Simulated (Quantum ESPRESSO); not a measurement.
Entries from a set of simulations; values are calculated unless marked as measured.

**Bands by layer and vacuum level of monolayer T-CdCl2**

The cell holds 3 atoms: 2 Cl and 1 Cd. Its edges and angles: a = 3.850 Å, b = 3.850 Å, c = 17.910 Å, α = 90.0°, β = 90.0°, γ = 120.0°. It derives from CdCl2. How the cell was made: sheets cut from a layered crystal; 1 sheet.; then relaxed. Regions: L1, 1 atom (1 Cl); L2, 1 atom (1 Cd); L3, 1 atom (1 Cl). Vacuum lies along c.

```yaml
method: DFT, PBEsol, plane waves, ultrasoft GBRV pseudopotentials, scalar-relativistic
program: Quantum ESPRESSO 7.5
settings_of_one_run: cutoff 544.2 eV, 12×12×1 k-mesh, fd occupations, smearing width 0.02 eV, gbrv-pbesol-1.5, 21 bands, spectral half width 0.05 eV, supercell matrix ([1, 0, 0], [0, 1, 0], [0, 0, 1]), primitive lattice ([3.85, 0.0, 0.0], [-1.925, 3.334196, 0.0], [0.0, 0.0, 17.910001]) Å, weights of the smooth orbitals' plane-wave coefficients, renormalised
notes: Spin–orbit coupling is left out, which matters for the heavy atoms here. The affinity uses the Kohn–Sham gap, which is too small, so the true affinity is lower and the true ionisation potential usually higher.
ionisation_potential: 7.94 eV
electron_affinity_kohn_sham: 4.00 eV
```

The valence top of monolayer T-CdCl2 lies 7.94 eV below the vacuum and the lowest empty level 4.00 eV. The gap on the path is direct at Γ.

Measured cost of this study's runs, whether or not they are used above (CdCl2, 3 atoms, cutoff 544.2 eV), on shared hosts:

| program | run | level | k-mesh | hardware | wall time |
| --- | --- | --- | --- | --- | --- |
| Quantum ESPRESSO's pw.x | relaxation of atoms | PBEsol+D3(BJ) | 6×6×1 | 4 MPI ranks of Intel Xeon at 2.50GHz (Skylake/Cascade Lake) | 2.9 min |
| Quantum ESPRESSO's pw.x | SCF | PBEsol | 12×12×1 | 4 MPI ranks of Intel Xeon at 2.50GHz (Skylake/Cascade Lake) | 61 s |
| Quantum ESPRESSO's pp.x and average.x | post-processing | PBEsol | 12×12×1 | 1 thread of Intel Xeon at 2.50GHz (Skylake/Cascade Lake) | 5.5 s |
| Quantum ESPRESSO's pw.x | bands at fixed density | PBEsol | – | 4 MPI ranks of Intel Xeon at 2.50GHz (Skylake/Cascade Lake) | 72 s |

Each time is that of one step. Some steps read the files of earlier runs, which need not all be listed here.

[Logs are printed without paths, hosts, clocks, repeated set-up lines and the standing remarks that a program may print on its own settings, such as how far it seeks lower states.]

[Hosts, paths, dates, database ids (printed as entryN), source tags and the programs' standing remarks are cut or masked in the printed files.]

[Maps of the electrostatic potential energy from the unnamed code leave out the sawtooth potential of an applied field or a dipole correction, so their vacuum need not be flat; work functions include it.]
